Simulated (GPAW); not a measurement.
# Cl K ELNES/XANES of KClO3 (R3m) from DFT

How does the Cl K edge of KClO3 (R3m) move when the bonds are compressed or stretched?

Program: GPAW 26.7.0. Level of theory: X-ray absorption from dipole matrix elements to empty bands, plane-wave PAW LDA. Results are calculated unless marked as measured.

Report form: the programs' logs are mostly left out.

**1. Set-up**

The structure is trigonal, space group R3m (No. 160). The conventional cell has a = 5.824 Å, b = 5.824 Å, c = 9.105 Å, α = 90.00°, β = 90.00°, γ = 120.00°. Nearest to K lie 9 O at 2.92 to 3.06 Å. Cl has 3 O at 1.51 Å nearest. O has 1 Cl at 1.51 Å and 3 K at 2.92 to 3.06 Å nearest. Farther neighbours and most contacts between anions are not listed.

**2. Ground state of the crystal**

A plain self-consistent run shows whether there is a gap, which decides the set-up of the core-hole run.

scf.py

```python
import numpy as np
from ase import Atoms
from ase.parallel import parprint, paropen
from gpaw import GPAW, PW, FermiDirac, Mixer, MixerDif, setup_paths
from gpaw.test import gen
setup_paths.insert(0, '.')
gen('Cl', name='nch1s', xcname='LDA', corehole=(1, 0, 0), write_xml=True)
from gpaw.mpi import world
world.barrier()

atoms = Atoms('KClO3',
    cell=[[2.9120082, 1.68124872, 3.0349034],
     [-2.9120082, 1.68124872, 3.0349034],
     [0, -3.36249744, 3.0349034]],
    scaled_positions=[[0.981463, 0.981463, 0.981463],
     [0.489136, 0.489136, 0.489136],
     [0.412752, 0.412752, 0.828861],
     [0.412752, 0.828861, 0.412752],
     [0.828861, 0.412752, 0.412752]],
    pbc=True)
atoms.calc = calc = GPAW(legacy_gpaw=True, mode=PW(500), xc='LDA', setups={1: 'nch1s'},
    kpts={'size': (6, 6, 6), 'gamma': True}, occupations=FermiDirac(0.05),
    charge=0, mixer=Mixer(0.1, 5, 50), maxiter=150,
    convergence={'density': 0.0001}, txt='scf.txt')
energy = atoms.get_potential_energy() + calc.get_reference_energy()
ef = calc.get_fermi_level()
out = dict(energy=energy, fermi=ef, forces=atoms.get_forces().tolist())
parprint(f'all-electron energy {energy:.4f} eV, Fermi level {ef:.4f} eV')
ev = np.array([[calc.get_eigenvalues(k, s) for k in range(len(calc.get_ibz_k_points()))] for s in range(calc.get_number_of_spins())])
out['homo'], out['lumo'], out['counts'] = ev[ev < ef].max(), ev[ev > ef].min(), sorted(set((ev < ef).sum((0, 2)).tolist()))
out['filled'] = (ev[:, 0] < ef).sum(1).tolist()
import json
with paropen('out.json', 'w') as f:
    json.dump(out, f)
```

Command:

```bash
$ OMP_NUM_THREADS=1 mpirun -n 2 gpaw python scf.py
```

The job ended after 47 s (2 MPI ranks of Arm Neoverse N1, shared host; peak memory 0.22 GiB).

The mesh shows a gap of 5.04 eV, so the hole is first treated in a charged cell, without the excited electron.

**3. Reference energy of the supercell**

The photon energy needs a difference of total energies, so the cell and mesh of the coming hole run are first run without a hole.

Edit scf.py of step 2 so:

```diff
@@ -10,14 +10,19 @@
 
-atoms = Atoms('KClO3',
-    cell=[[2.9120082, 1.68124872, 3.0349034],
-     [-2.9120082, 1.68124872, 3.0349034],
-     [0, -3.36249744, 3.0349034]],
-    scaled_positions=[[0.981463, 0.981463, 0.981463],
-     [0.489136, 0.489136, 0.489136],
-     [0.412752, 0.412752, 0.828861],
-     [0.412752, 0.828861, 0.412752],
-     [0.828861, 0.412752, 0.412752]],
+atoms = Atoms('K2Cl2O6',
+    cell=[[-5.8240164, 0, 0],
+     [2.9120082, -5.04374615, 0],
+     [2.9120082, -1.68124872, 6.0698068]],
+    scaled_positions=[[0.4907315, 0.5092685, 0.4721945],
+     [0.9907315, 0.0092685, 0.9721945],
+     [0.244568, 0.755432, 0.733704],
+     [0.744568, 0.255432, 0.233704],
+     [0.4144305, 0.0016785, 0.8271825],
+     [0.9144305, 0.5016785, 0.3271825],
+     [0.4144305, 0.5855695, 0.8271825],
+     [0.9144305, 0.0855695, 0.3271825],
+     [0.9983215, 0.5855695, 0.8271825],
+     [0.4983215, 0.0855695, 0.3271825]],
     pbc=True)
-atoms.calc = calc = GPAW(legacy_gpaw=True, mode=PW(500), xc='LDA', setups={1: 'nch1s'},
-    kpts={'size': (6, 6, 6), 'gamma': True}, occupations=FermiDirac(0.05),
+atoms.calc = calc = GPAW(legacy_gpaw=True, mode=PW(500), xc='LDA', setups={2: 'nch1s'},
+    kpts={'size': (4, 4, 4), 'gamma': True}, occupations=FermiDirac(0.02),
     charge=0, mixer=Mixer(0.1, 5, 50), maxiter=150,
```

Run time: 1.8 min. Hardware: 2 MPI ranks; peak memory 0.3 GiB; 3.7 min of CPU time.

Reference energy: -69934.671 eV with the cores included.

**4. Spectrum with FCH, Cl atom 2**

The holes are 5.8 Å apart. In GPAW the data set carries the hole's charge, so charge=0 means a charged cell and charge=-1 a neutral one. The excited electron is left out and a uniform background balances the charge. After the field has converged, empty bands are computed with the density fixed and the dipole matrix elements are summed.

The absorber has 3 O at 1.51 Å (pyramidal, site symmetry 3m).

xas.py

```python
import numpy as np
from ase import Atoms
from ase.parallel import parprint, paropen
from gpaw import GPAW, PW, FermiDirac, Mixer, MixerDif, setup_paths
from gpaw.test import gen
setup_paths.insert(0, '.')
gen('Cl', name='fch1s', xcname='LDA', corehole=(1, 0, 1), write_xml=True)
from gpaw.mpi import world
world.barrier()

atoms = Atoms('K2Cl2O6',
    cell=[[-5.8240164, 0, 0],
     [2.9120082, -5.04374615, 0],
     [2.9120082, -1.68124872, 6.0698068]],
    scaled_positions=[[0.4907315, 0.5092685, 0.4721945],
     [0.9907315, 0.0092685, 0.9721945],
     [0.244568, 0.755432, 0.733704],
     [0.744568, 0.255432, 0.233704],
     [0.4144305, 0.0016785, 0.8271825],
     [0.9144305, 0.5016785, 0.3271825],
     [0.4144305, 0.5855695, 0.8271825],
     [0.9144305, 0.0855695, 0.3271825],
     [0.9983215, 0.5855695, 0.8271825],
     [0.4983215, 0.0855695, 0.3271825]],
    pbc=True)
atoms.calc = calc = GPAW(legacy_gpaw=True, mode=PW(500), xc='LDA', setups={2: 'fch1s'},
    kpts={'size': (4, 4, 4), 'gamma': True}, occupations=FermiDirac(0.02),
    charge=0, mixer=Mixer(0.1, 5, 50), maxiter=150,
    convergence={'density': 0.0001}, txt='scf.txt')
energy = atoms.get_potential_energy() + calc.get_reference_energy()
ef = calc.get_fermi_level()
out = dict(energy=energy, fermi=ef, forces=atoms.get_forces().tolist())
parprint(f'all-electron energy {energy:.4f} eV, Fermi level {ef:.4f} eV')
ev = np.array([[calc.get_eigenvalues(k, s) for k in range(len(calc.get_ibz_k_points()))] for s in range(calc.get_number_of_spins())])
out['homo'], out['lumo'], out['counts'] = ev[ev < ef].max(), ev[ev > ef].min(), sorted(set((ev < ef).sum((0, 2)).tolist()))
out['filled'] = (ev[:, 0] < ef).sum(1).tolist()

from ase.units import Ha
from gpaw.xas import dipole_matrix_elements
nb = int(calc.get_number_of_electrons() / 2) + 109
top, nb = nb, nb + 8 + nb // 12
nscf = calc.fixed_density(kpts={'size': (5, 5, 5), 'gamma': True}, nbands=nb,
    convergence={'bands': top, 'eigenstates': 1e-5}, maxiter=60, txt='nscf.txt')
cell = atoms.cell.array
ops = [cell.T @ U.T @ np.linalg.inv(cell.T) for U in nscf.wfs.kd.symmetry.op_scc]
filled = [34]  # bands filled in the ground state, by spin
E = np.arange(-6, 34, 0.1)
fwhm = np.interp(E, [4, 25], [0.9, 3.5])
Y, X, zero, highest = 0, 0, 1e9, 1e9
for spin in range(nscf.get_number_of_spins()):
    wfs = nscf.wfs
    A = dipole_matrix_elements(wfs.setups[2])
    eps = np.zeros((wfs.kd.nibzkpts, nb))
    d = np.zeros((3, A.shape[1], wfs.kd.nibzkpts, nb), complex)
    for kpt in wfs.kpt_u:
        if kpt.s == spin and 2 in kpt.P_ani:
            eps[kpt.k] = kpt.eps_n * Ha
            d[:, :, kpt.k] = (kpt.weight * wfs.nspins / 2) ** 0.5 * np.inner(A, kpt.P_ani[2])
    world.sum(eps)
    world.sum(d)
    T = np.einsum('amkn,bmkn->abkn', d, d.conj()).real
    T = sum(np.einsum('ai,ijkn,bj->abkn', R, T, R) for R in ops) / len(ops)
    empty = np.ones_like(eps, bool) & (np.arange(nb) >= filled[spin])
    zero, highest = min(zero, eps[empty].min()), min(highest, eps[:, top - 1].min())
    lines = [(eps, T, empty)] if spin == 0 else lines + [(eps, T, empty)]
for eps, T, empty in lines:
    f = np.einsum('aakn->akn', T).reshape(3, -1)
    x = eps.ravel() - zero
    w = np.interp(x, E, fwhm) / 2.35482
    g = np.exp(-0.5 * ((E[:, None] - x) / w) ** 2) / (w * (2 * np.pi) ** 0.5)
    Y = Y + (f * empty.ravel()) @ g.T
    X = X + (f * ~empty.ravel()) @ g.T
out.update(E=E.round(2).tolist(), xas=Y.tolist(), xes=X.tolist(), zero=zero, valid=highest - zero, nk=len(eps), nb=nb)
for i in range(0, len(E), 10):
    parprint(f'{E[i]:7.2f}', *(f'{v:10.3e}' for v in Y[:, i]))
import json
with paropen('out.json', 'w') as f:
    json.dump(out, f)
```

Command:

```bash
$ OMP_NUM_THREADS=1 mpirun -n 2 gpaw python xas.py
```

It took 13 min on 2 MPI ranks; peak memory 0.65 GiB; 26 min of CPU time.

The Cl K spectrum, Cl atom 2, full core hole (charged cell) (energy from the lowest empty level; intensity scaled to a mean of 1 over the first 20 eV; polarised curves are means over the symmetry-equivalent atoms):

| E (eV) | isotropic | ε ⊥ c | ε ∥ c |
| --- | --- | --- | --- |
| -2.0 | 0.00 | 0.00 | 0.00 |
| -1.5 | 0.00 | 0.00 | 0.00 |
| -1.0 | 0.17 | 0.26 | 0.01 |
| -0.5 | 3.07 | 4.52 | 0.18 |
| 0.0 | 10.76 | 15.26 | 1.77 |
| 0.5 | 9.04 | 10.15 | 6.84 |
| 1.0 | 3.53 | 1.47 | 7.65 |
| 1.5 | 0.71 | 0.08 | 1.97 |
| 2.0 | 0.04 | 0.00 | 0.10 |
| 2.5 | 0.00 | 0.00 | 0.01 |
| 3.0 | 0.05 | 0.02 | 0.10 |
| 3.5 | 0.20 | 0.14 | 0.34 |
| 4.0 | 0.29 | 0.30 | 0.26 |
| 4.5 | 0.20 | 0.22 | 0.16 |
| 5.0 | 0.15 | 0.15 | 0.14 |
| 5.5 | 0.17 | 0.18 | 0.15 |
| 6.0 | 0.27 | 0.29 | 0.24 |
| 6.5 | 0.40 | 0.45 | 0.32 |
| 7.0 | 0.48 | 0.57 | 0.32 |
| 7.5 | 0.50 | 0.61 | 0.29 |
| 8.0 | 0.41 | 0.51 | 0.21 |
| 8.5 | 0.30 | 0.37 | 0.16 |
| 9.0 | 0.29 | 0.35 | 0.18 |
| 9.5 | 0.39 | 0.46 | 0.23 |
| 10.0 | 0.52 | 0.63 | 0.30 |
| 10.5 | 0.71 | 0.88 | 0.39 |
| 11.0 | 1.01 | 1.25 | 0.55 |
| 11.5 | 1.36 | 1.62 | 0.84 |
| 12.0 | 1.56 | 1.77 | 1.16 |
| 12.5 | 1.54 | 1.64 | 1.34 |
| 13.0 | 1.38 | 1.43 | 1.30 |
| 13.5 | 1.19 | 1.25 | 1.09 |
| 14.0 | 1.01 | 1.09 | 0.85 |
| 14.5 | 0.84 | 0.93 | 0.66 |
| 15.0 | 0.71 | 0.80 | 0.53 |
| 15.5 | 0.63 | 0.72 | 0.45 |
| 16.0 | 0.59 | 0.69 | 0.39 |
| 16.5 | 0.59 | 0.71 | 0.36 |
| 17.0 | 0.61 | 0.75 | 0.35 |
| 17.5 | 0.64 | 0.79 | 0.34 |
| 18.0 | 0.66 | 0.81 | 0.35 |
| 18.5 | 0.65 | 0.78 | 0.38 |
| 19.0 | 0.62 | 0.72 | 0.42 |
| 19.5 | 0.56 | 0.62 | 0.46 |
| 20.0 | 0.50 | 0.51 | 0.49 |
| 20.5 | 0.45 | 0.41 | 0.52 |
| 21.0 | 0.41 | 0.35 | 0.53 |
| 21.5 | 0.38 | 0.30 | 0.53 |
| 22.0 | 0.36 | 0.28 | 0.53 |
| 22.5 | 0.36 | 0.27 | 0.54 |
| 23.0 | 0.36 | 0.26 | 0.55 |
| 23.5 | 0.36 | 0.26 | 0.56 |
| 24.0 | 0.37 | 0.26 | 0.57 |
| 24.5 | 0.37 | 0.27 | 0.58 |
| 25.0 | 0.38 | 0.28 | 0.59 |
| 25.5 | 0.39 | 0.29 | 0.61 |
| 26.0 | 0.41 | 0.30 | 0.62 |
| 26.5 | 0.42 | 0.32 | 0.63 |
| 27.0 | 0.44 | 0.34 | 0.63 |
| 27.5 | 0.45 | 0.35 | 0.63 |
| 28.0 | 0.45 | 0.36 | 0.63 |
| 28.5 | 0.45 | 0.37 | 0.62 |
| 29.0 | 0.45 | 0.38 | 0.61 |
| 29.5 | 0.45 | 0.38 | 0.61 |
| 30.0 | 0.45 | 0.37 | 0.62 |
| 30.5 | 0.45 | 0.37 | 0.63 |
| 31.0 | 0.46 | 0.36 | 0.65 |
| 31.5 | 0.47 | 0.36 | 0.68 |
| 32.0 | 0.48 | 0.36 | 0.72 |

Main maxima below 24 eV (height): 0.2 eV (11.63) and 12.2 eV (1.58). A K edge sees empty p states on the absorber.

The hole costs E(hole) − E(ground) = 2829.85 eV, and the lowest empty level of the hole cell on the spectrum's mesh lies at 3.04 eV, which puts the zero at 2832.88 eV. One term is added: -17.80 eV, since the hole is spin-paired here and a spin-polarised one costs that much less in the free atom (computed apart). The photon energy is then 2815.08 eV. The functional and the charged cell's background leave an error in such absolute values: in the free atom LDA prices this hole 9.7 eV below PBE (computed apart), and PBE is itself good to a few eV.

**5. Reference energy of the supercell**

The cell changes for the next run, so it gets a reference energy of its own.

The cell differs from the one that the last finished run ended in (a 5.824 → 5.644 Å, b 5.824 → 5.644 Å, c 6.939 → 6.724 Å).

Edit scf.py of step 3 so:

```diff
@@ -11,5 +11,5 @@
 atoms = Atoms('K2Cl2O6',
-    cell=[[-5.8240164, 0, 0],
-     [2.9120082, -5.04374615, 0],
-     [2.9120082, -1.68124872, 6.0698068]],
+    cell=[[-5.64377537, 0, 0],
+     [2.82188769, -4.88765284, 0],
+     [2.82188769, -1.62921761, 5.88195908]],
     scaled_positions=[[0.4907315, 0.5092685, 0.4721945],
```

Command:

```bash
$ OMP_NUM_THREADS=1 mpirun -n 2 gpaw python scf.py
```

The job ended after 2.6 min (2 MPI ranks; peak memory 0.31 GiB; 5.2 min of CPU time).

Reference energy: -69934.676 eV with the cores included.

**6. Spectrum with FCH, Cl atom 2**

Shorter bonds are expected to push antibonding states and scattering resonances up, and longer ones down; the cell is scaled to test that.

Changed against the first core-hole run: volume scale from 1 to 0.91.

Edit xas.py of step 4 so:

```diff
@@ -11,5 +11,5 @@
 atoms = Atoms('K2Cl2O6',
-    cell=[[-5.8240164, 0, 0],
-     [2.9120082, -5.04374615, 0],
-     [2.9120082, -1.68124872, 6.0698068]],
+    cell=[[-5.64377537, 0, 0],
+     [2.82188769, -4.88765284, 0],
+     [2.82188769, -1.62921761, 5.88195908]],
     scaled_positions=[[0.4907315, 0.5092685, 0.4721945],
@@ -39,3 +39,3 @@
 from gpaw.xas import dipole_matrix_elements
-nb = int(calc.get_number_of_electrons() / 2) + 109
+nb = int(calc.get_number_of_electrons() / 2) + 99
 top, nb = nb, nb + 8 + nb // 12
```

Command:

```bash
$ OMP_NUM_THREADS=1 mpirun -n 2 gpaw python xas.py
```

It took 14 min on 2 MPI ranks; peak memory 0.77 GiB.

| E (eV) | first run | this run |
| --- | --- | --- |
| -2.0 | 0.00 | 0.00 |
| -1.0 | 0.17 | 0.13 |
| 0.0 | 10.76 | 9.25 |
| 1.0 | 3.53 | 3.35 |
| 2.0 | 0.04 | 0.49 |
| 3.0 | 0.05 | 0.05 |
| 4.0 | 0.29 | 0.34 |
| 5.0 | 0.15 | 0.19 |
| 6.0 | 0.27 | 0.34 |
| 7.0 | 0.48 | 0.46 |
| 8.0 | 0.41 | 0.33 |
| 9.0 | 0.29 | 0.29 |
| 10.0 | 0.52 | 0.50 |
| 11.0 | 1.01 | 0.94 |
| 12.0 | 1.56 | 1.49 |
| 13.0 | 1.38 | 1.36 |
| 14.0 | 1.01 | 1.07 |
| 15.0 | 0.71 | 0.81 |
| 16.0 | 0.59 | 0.65 |
| 17.0 | 0.61 | 0.61 |
| 18.0 | 0.66 | 0.65 |
| 19.0 | 0.62 | 0.68 |
| 20.0 | 0.50 | 0.63 |
| 21.0 | 0.41 | 0.51 |
| 22.0 | 0.36 | 0.41 |
| 23.0 | 0.36 | 0.37 |
| 24.0 | 0.37 | 0.36 |
| 25.0 | 0.38 | 0.36 |
| 26.0 | 0.41 | 0.37 |
| 27.0 | 0.44 | 0.40 |
| 28.0 | 0.45 | 0.42 |
| 29.0 | 0.45 | 0.43 |
| 30.0 | 0.45 | 0.42 |
| 31.0 | 0.46 | 0.41 |

Against the first run the r.m.s. difference is 18 %. The highest intensity below 16 eV goes from 0.2 eV (11.63) to 0.2 eV (10.08).

The photon energy of the zero moves by +0.64 eV.

**7. Reference energy of the supercell**

The cell differs from the one that the last finished run ended in (a 5.644 → 5.705 Å, b 5.644 → 5.705 Å, c 6.724 → 6.797 Å).

Edit scf.py of step 5 so:

```diff
@@ -11,5 +11,5 @@
 atoms = Atoms('K2Cl2O6',
-    cell=[[-5.64377537, 0, 0],
-     [2.82188769, -4.88765284, 0],
-     [2.82188769, -1.62921761, 5.88195908]],
+    cell=[[-5.70512556, 0, 0],
+     [2.85256278, -4.94078367, 0],
+     [2.85256278, -1.64692789, 5.94589843]],
     scaled_positions=[[0.4907315, 0.5092685, 0.4721945],
```

Command:

```bash
$ OMP_NUM_THREADS=1 mpirun -n 2 gpaw python scf.py
```

It took 2.3 min on 2 MPI ranks; peak memory 0.3 GiB.

Reference energy: -69934.764 eV with the cores included.

**8. Spectrum with FCH, Cl atom 2**

Changed against the first core-hole run: volume scale from 1 to 0.94.

Edit xas.py of step 6 so:

```diff
@@ -11,5 +11,5 @@
 atoms = Atoms('K2Cl2O6',
-    cell=[[-5.64377537, 0, 0],
-     [2.82188769, -4.88765284, 0],
-     [2.82188769, -1.62921761, 5.88195908]],
+    cell=[[-5.70512556, 0, 0],
+     [2.85256278, -4.94078367, 0],
+     [2.85256278, -1.64692789, 5.94589843]],
     scaled_positions=[[0.4907315, 0.5092685, 0.4721945],
@@ -39,3 +39,3 @@
 from gpaw.xas import dipole_matrix_elements
-nb = int(calc.get_number_of_electrons() / 2) + 99
+nb = int(calc.get_number_of_electrons() / 2) + 103
 top, nb = nb, nb + 8 + nb // 12
```

Command:

```bash
$ OMP_NUM_THREADS=1 mpirun -n 2 gpaw python xas.py
```

It took 11 min on 2 MPI ranks; peak memory 0.62 GiB; 23 min of CPU time.

| E (eV) | first run | this run |
| --- | --- | --- |
| -2.0 | 0.00 | 0.00 |
| -1.0 | 0.17 | 0.14 |
| 0.0 | 10.76 | 9.63 |
| 1.0 | 3.53 | 3.71 |
| 2.0 | 0.04 | 0.22 |
| 3.0 | 0.05 | 0.05 |
| 4.0 | 0.29 | 0.32 |
| 5.0 | 0.15 | 0.18 |
| 6.0 | 0.27 | 0.31 |
| 7.0 | 0.48 | 0.47 |
| 8.0 | 0.41 | 0.36 |
| 9.0 | 0.29 | 0.29 |
| 10.0 | 0.52 | 0.51 |
| 11.0 | 1.01 | 0.96 |
| 12.0 | 1.56 | 1.51 |
| 13.0 | 1.38 | 1.36 |
| 14.0 | 1.01 | 1.05 |
| 15.0 | 0.71 | 0.77 |
| 16.0 | 0.59 | 0.62 |
| 17.0 | 0.61 | 0.60 |
| 18.0 | 0.66 | 0.65 |
| 19.0 | 0.62 | 0.67 |
| 20.0 | 0.50 | 0.58 |
| 21.0 | 0.41 | 0.47 |
| 22.0 | 0.36 | 0.39 |
| 23.0 | 0.36 | 0.36 |
| 24.0 | 0.37 | 0.35 |
| 25.0 | 0.38 | 0.36 |
| 26.0 | 0.41 | 0.38 |
| 27.0 | 0.44 | 0.41 |
| 28.0 | 0.45 | 0.43 |
| 29.0 | 0.45 | 0.43 |
| 30.0 | 0.45 | 0.43 |
| 31.0 | 0.46 | 0.42 |
| 32.0 | 0.48 | 0.43 |

Against the first run the r.m.s. difference is 13 %. The highest intensity below 16 eV goes from 0.2 eV (11.63) to 0.2 eV (10.48).

The photon energy of the zero moves by +0.42 eV.

**9. Supercell without a hole, the energy reference**

The cell differs from the one that the last finished run ended in (a 5.705 → 5.882 Å, b 5.705 → 5.882 Å, c 6.797 → 7.008 Å).

Edit scf.py of step 7 so:

```diff
@@ -11,5 +11,5 @@
 atoms = Atoms('K2Cl2O6',
-    cell=[[-5.70512556, 0, 0],
-     [2.85256278, -4.94078367, 0],
-     [2.85256278, -1.64692789, 5.94589843]],
+    cell=[[-5.88168368, 0, 0],
+     [2.94084184, -5.09368748, 0],
+     [2.94084184, -1.69789583, 6.12990781]],
     scaled_positions=[[0.4907315, 0.5092685, 0.4721945],
```

Command:

```bash
$ OMP_NUM_THREADS=1 mpirun -n 2 gpaw python scf.py
```

It took 2.3 min on 2 MPI ranks; peak memory 0.32 GiB; 4.5 min of CPU time.

Reference energy: -69934.509 eV with the cores included.

(Part 1 of 2 ends here.)

[Logs are printed without paths, hosts, clocks, repeated set-up lines and the standing remarks that a program may print on its own settings, such as how far it seeks lower states.]

[Hosts, paths, dates, database ids (printed as entryN), source tags and the programs' standing remarks are cut or masked in the printed files.]

[Lists of maxima count a maximum above −3 eV only where it reaches 4 % of the highest in the window and stands out from its surroundings by 2 % of it (1.5 % where it reaches 55 %); shoulders and weaker maxima are passed over, and of the rest the first, up to two pre-edge ones and the few strongest are named.]
